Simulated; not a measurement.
# Trilayer TiSeS: surface electronic structure, part 2 of 3

How far below the vacuum do the levels of trilayer TiSeS lie, and where along the normal do they sit?

DFT, LDA, plane-wave PAW, default files, scalar-relativistic.

So far, work function, upper face (eV): step 3 (relaxation) 5.71.

## 4. Bands by layer

The main run: bands along the zone's path, each state's share in the top and middle regions, the DOS and the planar potential.

Input file input.yaml:

```yaml
crystal:
  lattice:
    - [3.4882679801, 0.0, 0.0]
    - [-1.74413399, 3.0209286859, 0.0]
    - [0.0, 0.0, 30.2840966127]
  atoms:
    - { symbol: Se, position: [0.6666666667, 0.3333333333, 0.7222750935] }
    - { symbol: Ti, position: [0.3333333333, 0.6666666667, 0.6709870757] }
    - { symbol: S, position: [0.0, 0.0, 0.6285865266] }
    - { symbol: Se, position: [0.6666666667, 0.3333333333, 0.5465522562] }
    - { symbol: Ti, position: [0.3333333333, 0.6666666667, 0.495730571] }
    - { symbol: S, position: [0.0, 0.0, 0.4532175979] }
    - { symbol: Se, position: [0.6666666667, 0.3333333333, 0.3714459878] }
    - { symbol: Ti, position: [0.3333333333, 0.6666666667, 0.3202142442] }
    - { symbol: S, position: [0.0, 0.0, 0.2781088401] }
kpoints:
  mp_grid: { grid: [12, 12, 1] }
scf:
  occupations: { method: fermi_dirac, width: 0.05 }
  n_extra_bands: 11
hamiltonian:
  xc: lda
  pseudopotentials: { kind: paw }
output:
  forces: true
  write_potential: true
  volumetric_format: []
  efg: { contact_densities: true }
  dos:
    projected: true
    de: 0.05
    e_range: [-30, 12]
    method: { smearing: { sigma: 0.15, scheme: gaussian } }
  eigenstates:
    kpoints:
      - [0.33333333, 0.33333333, 0.0]
      - [0.31666667, 0.31666667, 0.0]
      - [0.3, 0.3, 0.0]
      - [0.28333333, 0.28333333, 0.0]
      - [0.26666667, 0.26666667, 0.0]
      - [0.25, 0.25, 0.0]
      # [... 40 more points ...]
      - [0.36666667, 0.26666667, 0.0]
      - [0.35, 0.3, 0.0]
    e_range: [-8.0, 4.0]
    unfold:
      supercell_matrix: [[1, 0, 0], [0, 1, 0], [0, 0, 1]]
      layers:
        axis: 3
        edges: [0.146026, 0.35002, 0.427703, 0.572681, 0.649786, 0.854357]
efield:
  axis: 3
  dipole_correction: true
```

Run with:

```bash
dft run input.yaml --threads 4 --pin off --max-ram 8192MiB --backend cpu --events-out ev --progress --plain --runs-dir out
```

Numbers of over 12 decimals in the logs are rounded to 6 here.

Output:

```text
[...]
Crystal: 9 atoms, lattice volume = 319.128 Å³
Basis set: ecut = 420 eV, 6215 PW (Γ)
Bands: 62, of which v1, the nominal top of the filled ones, is band 51 counted from 1 (50 counted from 0)
Symmetry: 6 space group operations
[...]
k-points: 19 of 144 (time reversal used)
[...]
SCF iter   1: F=—  HF=-26120.325684 eV  |F-HF|=—  |Δ(HF+E_count)|=         —  Δρ=4.77e-3  dr2=1.69e-1  ethr=1.77e-3  p=0.007 e·Å  D=3.78e-3 V/Å  ΔV_dip=-0.11 eV  dr2_dipole=4.68e-2  V_vac-E_F(+/−)=5.61/5.72 eV  ⟨swp⟩=7.1  Hψ=4711  notcnv=0
[...]
SCF iter   8: F=-26120.308851 eV  HF=-26120.308851 eV  |F-HF|=3.62e-8  |Δ(HF+E_count)|=   1.03e-8  Δρ=3.50e-6  dr2=5.80e-8  ethr=9.80e-11  p=-0.003 e·Å  D=-1.59e-3 V/Å  ΔV_dip=0.05 eV  dr2_dipole=9.08e-13  V_vac-E_F(+/−)=5.71/5.66 eV  ⟨swp⟩=14.1  Hψ=9061  notcnv=0
SCF 1 converged in 8 iterations: F = -26120.308851 eV  dr2 = 5.80e-8
[...]
efield: sawtooth ramp at fractional position 0.9502 (kept from the solve that this one continues, or follows in the run), width 0.1000; the density the first Hamiltonian is built on has a dipole p = -0.003 e·Å; the dipole correction subtracts the counter field D = -1.59e-3 V/Å, which shifts the + side's vacuum level by +0.05 eV against the − side's; the planar-averaged density in the ramp window peaks in size at 1.1e-5 e/Å³
[...]
SCF converged after 8 iterations
Free energy (F): -26120.308851 eV
[...]
Internal energy: -26120.292018 eV  (E = F + TS)
E sigma→0 (E₀):  -26120.300435 eV
Entropy (-TS):   -0.016833 eV (-1.870 meV/atom)
Fermi energy:    2.547885 eV
Dipole field:    D = -0.001592 V/Å  (p = -0.002808 e·Å, saw-weighted, corrected)
Work function:   Φ+ = 5.7074 eV   Φ− = 5.6591 eV
[...]
--- Forces (eV/Å), atoms counted from 1 ---
  atom   1  Se     0.00000000     0.00000000     0.12251525
  atom   2  Ti    -0.00000000     0.00000000     0.11406832
  atom   3  S     -0.00000000     0.00000000     0.03260325
  atom   4  Se     0.00000000    -0.00000000    -0.01917394
  atom   5  Ti     0.00000000     0.00000000     0.01580475
  atom   6  S     -0.00000000     0.00000000     0.00629633
  atom   7  Se     0.00000000    -0.00000000    -0.05983000
  atom   8  Ti     0.00000000     0.00000000    -0.10557774
  atom   9  S     -0.00000000     0.00000000    -0.10638130
  max |Σ_I F_I| component: 3.25e-4 eV/Å
[...]
atom   1  Se V_zz =    -9.390539   η = 0.0000   by run symmetry: allowed
            electrostatic potential = -4704.329261 V   contact ρ = 261630.299674 e/Å³
  atom   2  Ti V_zz =    -2.032502   η = 0.0000   by run symmetry: allowed
            electrostatic potential = -2519.605719 V   contact ρ = 56419.866335 e/Å³
  atom   3  S  V_zz =    +0.947120   η = 0.0000   by run symmetry: allowed
            electrostatic potential = -1628.292960 V   contact ρ = 19605.822808 e/Å³
  atom   4  Se V_zz =    -4.226736   η = 0.0000   by run symmetry: allowed
            electrostatic potential = -4704.185753 V   contact ρ = 261630.963782 e/Å³
  atom   5  Ti V_zz =    -1.985111   η = 0.0000   by run symmetry: allowed
            electrostatic potential = -2519.618073 V   contact ρ = 56419.691672 e/Å³
  atom   6  S  V_zz =    +1.150812   η = 0.0000   by run symmetry: allowed
            electrostatic potential = -1628.293468 V   contact ρ = 19605.891026 e/Å³
  atom   7  Se V_zz =    -5.407383   η = 0.0000   by run symmetry: allowed
            electrostatic potential = -4704.175181 V   contact ρ = 261631.278720 e/Å³
  atom   8  Ti V_zz =    -1.860391   η = 0.0000   by run symmetry: allowed
            electrostatic potential = -2519.563073 V   contact ρ = 56420.012290 e/Å³
  atom   9  S  V_zz =    -0.793003   η = 0.0000   by run symmetry: allowed
            electrostatic potential = -1628.462074 V   contact ρ = 19605.282217 e/Å³
--- Band table (eV; the first three rows and the last of 19) ---
  k-point 0: bands = [... 47 lower, 2.6796, 2.6796, 2.8013, 2.8013, 2.8403, 2.8403, 2.8634, 2.8634, ... 7 higher]
  k-point 1: bands = [... 47 lower, 2.0364, 2.2099, 2.3277, 2.5115, 3.0069, 3.0510, 3.0885, 3.2425, ... 7 higher]
  k-point 2: bands = [... 47 lower, 1.7298, 1.7598, 1.8643, 2.3106, 2.9786, 2.9953, 3.0265, 3.6374, ... 7 higher]
  k-point 18: bands = [... 47 lower, 0.2388, 0.2521, 0.4372, 0.5270, 3.3936, 3.4230, 3.4395, 3.7515, ... 7 higher]
```

Elapsed: 50 s, on 4 threads of Arm Neoverse V1, shared host; peak memory 1.2 GiB.

Numbers from this step:

```yaml
free_energy: -26120.3089 eV
energy_at_zero_smearing: -26120.3004 eV
share_of_occupied_states_in_no_projected_shell: 0.009 of the occupied states in the window
dos_at_the_fermi_level: 2.118 states/eV/cell
work_function_upper_face: 5.707 eV
```

A(k,E), total over k along the path and E. Zero: Fermi level.

Values in eV⁻¹, 12 rows by 16 columns, each cell a mean:
```
1.4 1.6 1.9 1.6 1.6 0.6 0.3 0.4 1.1 1.6 0.9 0.5 0.5 0.5 0.8 1.3
6.1 6.1 6.0 5.6 4.8 3.4 2.7 3.1 4.6 5.5 5.7 5.8 5.8 5.9 6.0 6.1
3.3 3.4 3.5 3.6 4.2 6.1 7.8 6.7 4.6 3.2 2.3 1.6 1.5 2.9 3.4 3.3
0.3 0.3 0.4 0.7 1.8 4.7 6.7 6.3 3.1 1.9 1.9 2.4 2.5 1.0 0.3 0.3
0.3 0.5 2.4 3.5 5.0 4.1 1.4 2.4 4.7 5.0 4.5 3.7 3.5 2.0 0.6 0.3
5.1 4.8 4.0 3.6 3.1 1.4 1.3 1.4 2.4 1.7 2.3 3.0 2.9 4.3 4.9 5.1
4.4 5.0 4.9 5.2 4.1 4.9 5.9 5.5 4.2 5.3 5.0 5.5 6.4 6.2 5.2 4.4
3.2 3.7 3.6 4.1 3.8 2.6 1.6 2.0 3.3 3.8 3.3 2.4 1.8 2.0 3.5 3.3
6.4 5.4 4.5 2.9 1.7 1.3 1.2 1.2 1.4 2.5 3.7 2.6 2.1 2.2 3.4 6.3
0.5 0.7 0.5 0.3 0.8 1.1 1.2 1.2 1.1 0.5 0.8 2.6 3.1 3.1 2.3 0.6
0.1 0.1 0.1 0.1 0.1 0.1 0.1 0.1 0.1 0.1 0.1 0.2 0.2 0.2 0.1 0.1
0.1 0.1 0.0 0.0 0.0 0.0 0.0 0.0 0.0 0.0 0.0 0.1 0.1 0.1 0.1 0.1
```
Columns: k along the path (Å⁻¹) from 0 to 2.84; rows upwards: E (eV) from -7.7 to 2.76.

A(k,E), top over k along the path and E. Zero: Fermi level.

Values in eV⁻¹, 12 rows by 16 columns, each cell a mean:
```
0.46 0.48 0.53 0.49 0.40 0.14 0.07 0.09 0.26 0.36 0.22 0.15 0.13 0.15 0.26 0.46
1.87 1.83 1.72 1.55 1.31 0.81 0.61 0.70 1.25 1.61 1.70 1.77 1.80 1.81 1.83 1.87
0.91 0.94 0.99 1.00 1.12 1.59 2.09 1.75 1.14 0.78 0.55 0.39 0.38 0.74 0.90 0.90
0.07 0.07 0.09 0.17 0.44 1.27 1.55 1.63 0.85 0.46 0.45 0.54 0.55 0.22 0.08 0.07
0.08 0.13 0.57 0.91 1.37 1.01 0.40 0.59 1.21 1.36 1.32 1.07 0.99 0.49 0.14 0.08
1.19 1.11 1.09 0.92 0.74 0.37 0.39 0.38 0.61 0.41 0.48 0.82 0.85 1.30 1.23 1.20
1.12 1.33 0.95 1.11 0.74 0.88 1.15 1.04 0.72 1.16 0.88 0.84 0.99 1.01 1.29 1.11
0.91 0.73 0.98 0.80 0.78 0.57 0.30 0.42 0.73 0.70 0.93 0.67 0.48 0.48 0.61 0.90
0.82 0.83 0.59 0.45 0.32 0.31 0.32 0.32 0.31 0.43 0.55 0.52 0.49 0.51 0.66 0.81
0.07 0.08 0.06 0.05 0.11 0.17 0.18 0.18 0.15 0.07 0.11 0.35 0.44 0.42 0.28 0.07
0.02 0.02 0.02 0.01 0.02 0.02 0.02 0.02 0.02 0.01 0.02 0.03 0.04 0.03 0.02 0.02
0.01 0.01 0.01 0.01 0.01 0.01 0.01 0.01 0.01 0.01 0.01 0.01 0.01 0.01 0.01 0.01
```
Columns: k along the path (Å⁻¹) from 0 to 2.84; rows upwards: E (eV) from -7.7 to 2.76.

A(k,E), middle over k along the path and E. Zero: Fermi level.

Values in eV⁻¹, 12 rows by 16 columns, each cell a mean:
```
0.44 0.48 0.49 0.43 0.55 0.25 0.12 0.16 0.38 0.55 0.36 0.20 0.17 0.18 0.25 0.43
1.95 1.93 1.90 1.76 1.46 1.05 0.92 1.00 1.35 1.68 1.80 1.89 1.93 1.95 1.96 1.96
1.09 1.10 1.10 1.14 1.36 1.99 2.41 2.16 1.50 1.03 0.73 0.51 0.47 0.91 1.07 1.09
0.08 0.09 0.11 0.21 0.58 1.44 2.25 2.02 0.96 0.62 0.61 0.74 0.78 0.31 0.10 0.08
0.10 0.16 0.69 0.99 1.43 1.21 0.31 0.67 1.39 1.44 1.24 1.08 1.03 0.66 0.22 0.10
1.52 1.45 1.25 1.19 0.97 0.47 0.38 0.41 0.77 0.56 0.82 0.92 0.86 1.18 1.43 1.53
1.22 1.36 1.44 1.61 1.37 1.62 1.92 1.79 1.42 1.68 1.62 1.71 1.96 1.89 1.40 1.22
0.88 1.11 0.98 1.05 0.99 0.74 0.51 0.61 0.92 1.00 0.77 0.64 0.51 0.61 1.16 0.90
2.09 1.67 1.49 1.00 0.52 0.22 0.16 0.18 0.33 0.80 1.13 0.72 0.60 0.62 0.93 2.03
0.21 0.28 0.19 0.13 0.33 0.44 0.44 0.44 0.42 0.21 0.36 0.93 1.01 1.02 0.87 0.25
0.04 0.04 0.03 0.03 0.03 0.03 0.04 0.04 0.03 0.03 0.03 0.06 0.09 0.07 0.05 0.04
0.02 0.02 0.02 0.01 0.01 0.01 0.01 0.01 0.01 0.01 0.02 0.02 0.02 0.02 0.02 0.02
```
Columns: k along the path (Å⁻¹) from 0 to 2.84; rows upwards: E (eV) from -7.7 to 2.76.

A(k,E), bottom over k along the path and E. Zero: Fermi level.

Ten even steps from '_' (0.01 eV⁻¹) to '@' (3.74 eV⁻¹), each cell a mean:
```
__....::::::......______________......______________________
______________....______________........____________________
======++++++==----::::..__....::----==============++++======
++++++==--------====----------====----------============++++
------------======++**++--++++==::....____________::--------
__________________....==@@++::..::----------------::________
________________....::==::----....__________....____________
____________......----..____::----::....____________________
________..::....::::..__......::..::--::::::::::....________
__....::..__........__________....____..........::::......__
====--..::::......______________....____............::--====
--------::------::::::::::::::::--========++++++++==--------
....::====--::::--==++******++==--::::::::::------==++--....
..::::....::------::....__....::::------::....______..::::..
==--::..--==----::..............::----::..............::--==
======--::....__......______......__..::::............::--==
____..__________________..____________....::..__....::::..__
____________________________________________..::::..________
____________________________________________________________
____________________________________________________________
____________________________________________________________
____________________________________________________________
```
Columns: k along the path (Å⁻¹) from 0 to 2.84; rows upwards: E (eV) from -7.7 to 2.76.

Peaks of A(k,E) at the labelled points: for each region the eleven nearest the zero at most, each over 6 % of that point's highest, and the highest may be left out; weight and spread sum the levels within three half widths or 0.3 eV, so near peaks share levels. Peaks of the spectral function, the first 40 of 111 rows:

```csv
point,weight on,E (eV),A (1/eV),weight near the peak,rms spread of levels (eV)
K,total,-4,7.216,2,0.001
K,total,-3.22,4.009,1,0
K,total,-2.86,5.106,2,0.085
K,total,-2.7,5.801,3,0.145
K,total,-2.32,10.17,6,0.166
K,total,-2.1,7.103,5,0.139
K,total,0.88,10.02,3,0.019
K,total,1.34,10.32,5,0.109
K,total,1.72,4.736,3,0.131
K,total,2.76,3.849,2,0.113
K,top,-4.72,1.055,0.543,0.162
K,top,-4.42,1.42,0.51,0.117
K,top,-3.98,2.804,0.85,0.001
K,top,-3.22,1.155,0.306,0
K,top,-2.68,1.516,0.891,0.154
K,top,-2.3,2.718,1.455,0.147
K,top,0.9,2.927,0.851,0.003
K,top,1.4,3.483,1.655,0.092
K,top,2.74,1.533,0.557,0.088
K,middle,-4.44,1.777,1.242,0.14
K,middle,-3.98,1.946,0.548,0.001
K,middle,-3.22,1.416,0.374,0
K,middle,-2.86,1.466,0.41,0.064
K,middle,-2.32,2.633,1.833,0.18
K,middle,-2.08,2.522,1.338,0.124
K,middle,0.88,3.444,0.994,0.003
K,middle,1.34,3.383,1.486,0.093
K,middle,1.74,1.763,0.504,0.074
K,middle,2.76,1.322,0.719,0.113
K,bottom,-4,1.511,0.383,0.001
K,bottom,-3.22,0.843,0.196,0
K,bottom,-2.86,1.574,0.592,0.082
K,bottom,-2.72,1.37,0.714,0.133
K,bottom,-2.38,2.226,0.941,0.107
K,bottom,-2.04,1.354,0.705,0.131
K,bottom,0.84,3.228,0.946,0.001
K,bottom,1.3,2.827,1.437,0.125
K,bottom,1.5,2.133,1.796,0.194
K,bottom,1.72,1.577,0.827,0.118
Γ,total,-5.64,3.283,1,0
```

The DOS has structure finer than the step of the table below, so its rows give means over 0.5 eV, whole bins alone (the curve runs from -16.1 to 2.48 eV). Peaks (eV: height): total -12.22: 16.2, -3.02: 15.7, 0.47: 9.86, 1.38: 19.5; S 3p -4.83: 4.00, -3.02: 7.42; Se 4p -4.83: 3.15, -1.52: 4.14, 1.27: 1.83; Ti 3d -3.02: 4.92, 0.57: 7.87, 1.38: 16.2; S 3s -12.22: 7.23.

* holds the states left over by the projection beside any projected weight of its own. DOS against E, zero at the Fermi level; means over each step; 7 of 8 lines; values in states/eV/cell:

```csv
E (eV),total,S 3p,Se 4p,Ti 3d,S 3s,Se 4s,Ti 4s
-15.0,0,0,0,0,0,0,9.2e-7
-14.5,0.0984,3.9e-4,4.3e-4,5.5e-5,0.0254,0.0339,0.0380
-14.0,1.04,0.00910,0.0110,0.00314,0.284,0.386,0.344
-13.5,2.20,0.0304,0.0396,0.0230,0.645,0.889,0.560
-13.0,4.25,0.0574,0.0830,0.144,1.63,1.79,0.512
-12.5,10.6,0.0893,0.117,0.688,4.81,4.45,0.368
-12.0,5.81,0.0343,0.0418,0.406,2.50,2.74,0.0520
-11.5,0.00261,1.1e-5,1.7e-5,1.9e-4,7.9e-4,0.00157,8.1e-6
-11.0,0,0,0,0,0,0,0
-10.5,0,0,0,0,0,0,0
-10.0,0,0,0,0,0,0,0
-9.5,0,0,0,0,0,0,0
-9.0,0,0,0,0,0,0,0
-8.5,0,0,0,0,0,0,0
-8.0,0,0,0,0,0,0,0
-7.5,0,0,0,0,0,0,0
-7.0,0,0,0,0,0,0,0
-6.5,0,0,0,0,0,0,0
-6.0,0.0752,0.0306,0.0233,0.0115,5.7e-4,4.5e-4,0.00826
-5.5,2.79,1.18,0.855,0.420,0.0241,0.0216,0.262
-5.0,7.34,3.28,2.36,1.11,0.0660,0.0588,0.377
-4.5,5.60,2.42,1.88,0.816,0.0646,0.0766,0.256
-4.0,6.19,2.65,1.91,1.08,0.106,0.113,0.239
-3.5,6.82,3.15,1.74,1.45,0.0815,0.0916,0.187
-3.0,13.3,6.02,2.85,3.96,0.0687,0.0687,0.119
-2.5,7.39,2.16,2.98,1.86,0.0959,0.0763,0.0753
-2.0,7.27,1.69,3.64,1.56,0.101,0.0908,0.0494
-1.5,7.68,1.87,3.96,1.52,0.0641,0.0733,0.0401
-1.0,4.88,1.33,2.39,0.989,0.0271,0.0374,0.0140
-0.5,1.98,0.505,0.898,0.518,0.00837,0.0135,0.00730
0.0,2.66,0.421,0.431,1.67,0.0197,0.0208,0.0295
0.5,8.45,0.757,0.626,6.68,0.0447,0.0487,0.0860
1.0,7.26,0.561,0.866,5.66,0.0112,0.0104,0.0298
1.5,15.8,1.06,1.57,12.7,0.0315,0.0261,0.170
2.0,2.58,0.289,0.387,1.82,0.0134,0.00800,0.0262
```

This run's widths, added to any smearing of the DOS itself: Gaussian 0.3 eV, Lorentzian 0.05 eV plus 0.03 an eV of depth. The intensity by binding energy, zero at the Fermi level; values in % of the maximum within 13 eV:

```csv
binding energy (eV),21.2 eV,40.8 eV,100 eV,1486.7 eV,5414.7 eV
-1,0.543,0.451,0.440,0.388,0.224
0,8.68,9.96,8.65,4.24,2.13
1,45.8,32.7,30.4,29.6,15.5
2,68.4,50.7,46.4,45.0,24.2
3,99.0,98.8,98.7,50.4,22.1
4,48.0,36.0,36.9,32.1,16.5
5,46.2,31.8,37.7,31.8,16.0
6,3.49,2.51,2.89,2.60,1.43
7,0.746,0.628,0.727,0.808,0.565
8,0.379,0.398,0.490,0.720,0.599
9,0.236,0.367,0.496,0.938,0.866
10,0.163,0.500,0.743,1.67,1.62
11,0.120,1.24,1.96,4.78,4.76
12,-,15.9,25.4,62.7,63.1
13,-,10.6,18.2,49.9,50.1
14,-,2.21,4.17,12.9,13.1
15,-,0.479,0.816,2.24,2.26
16,-,0.232,0.376,0.966,0.962
```

Maxima picked by a test of local sharpness, so broad peaks and shoulders can be missing; peaks within 0.45 eV of a curve's cut are left out. Valence peaks, by row:

```csv
photon energy (eV),binding energy (eV),height (% of the maximum within 13 eV),main shell,its share (%)
21.2,4.85,49.4,Se 4p,44.41
21.2,2.95,100,Ti 3d,43.35
21.2,1.65,73,Se 4p,62.22
40.8,12.35,25.05,Ti 3d,51.41
40.8,4.9,33.5,Ti 3d,73.95
40.8,3,100,Ti 3d,85.73
40.8,1.7,51.42,Ti 3d,74.51
100,12.35,39.99,Se 4s,36.47
100,4.9,39.39,Ti 3d,51.62
100,3,100,Ti 3d,70.22
100,1.7,46.95,Ti 3d,66.7
1487,12.35,100,Se 4s,54.58
1487,4.85,34.31,Se 4p,59.45
1487,3.95,32.24,Se 4p,60.06
1487,2.95,51.19,Se 4p,53.75
1487,1.65,48.52,Se 4p,79.04
5415,12.35,100,Se 4s,65.61
5415,4.85,17.39,Se 4p,69.95
5415,3.95,16.53,Se 4p,65.72
5415,2.85,22.89,Se 4p,72.01
5415,1.7,25.94,Se 4p,84.32
```

From the Fermi level. Planar mean, electrostatic potential against z:

```csv
z (Å),"planar mean, electrostatic potential (eV)"
0,5.68
1,5.67
2,5.66
3,5.66
4,5.66
5,5.66
6,5.64
7,5.17
8,-3.43
9,-7.68
10,-7.73
11,-4.19
12,0.0926
13,0.738
14,-7.29
15,-8.86
16,-4.83
17,-2.45
18,3.25
19,-6.44
20,-8.22
21,-5.34
22,-3.32
23,4.03
24,5.63
25,5.70
26,5.71
27,5.71
28,5.71
29,5.70
30,5.69
```

(Part 2 of 3 ends here.)

[Logs are printed without paths, hosts, clocks, repeated set-up lines and the standing remarks that a program may print on its own settings, such as how far it seeks lower states.]

[Hosts, paths, dates, database ids (printed as entryN), source tags and the programs' standing remarks are cut or masked in the printed files.]

[Maps of the electrostatic potential energy from the program leave out the sawtooth potential of an applied field or a dipole correction, so their vacuum need not be flat; work functions include it.]
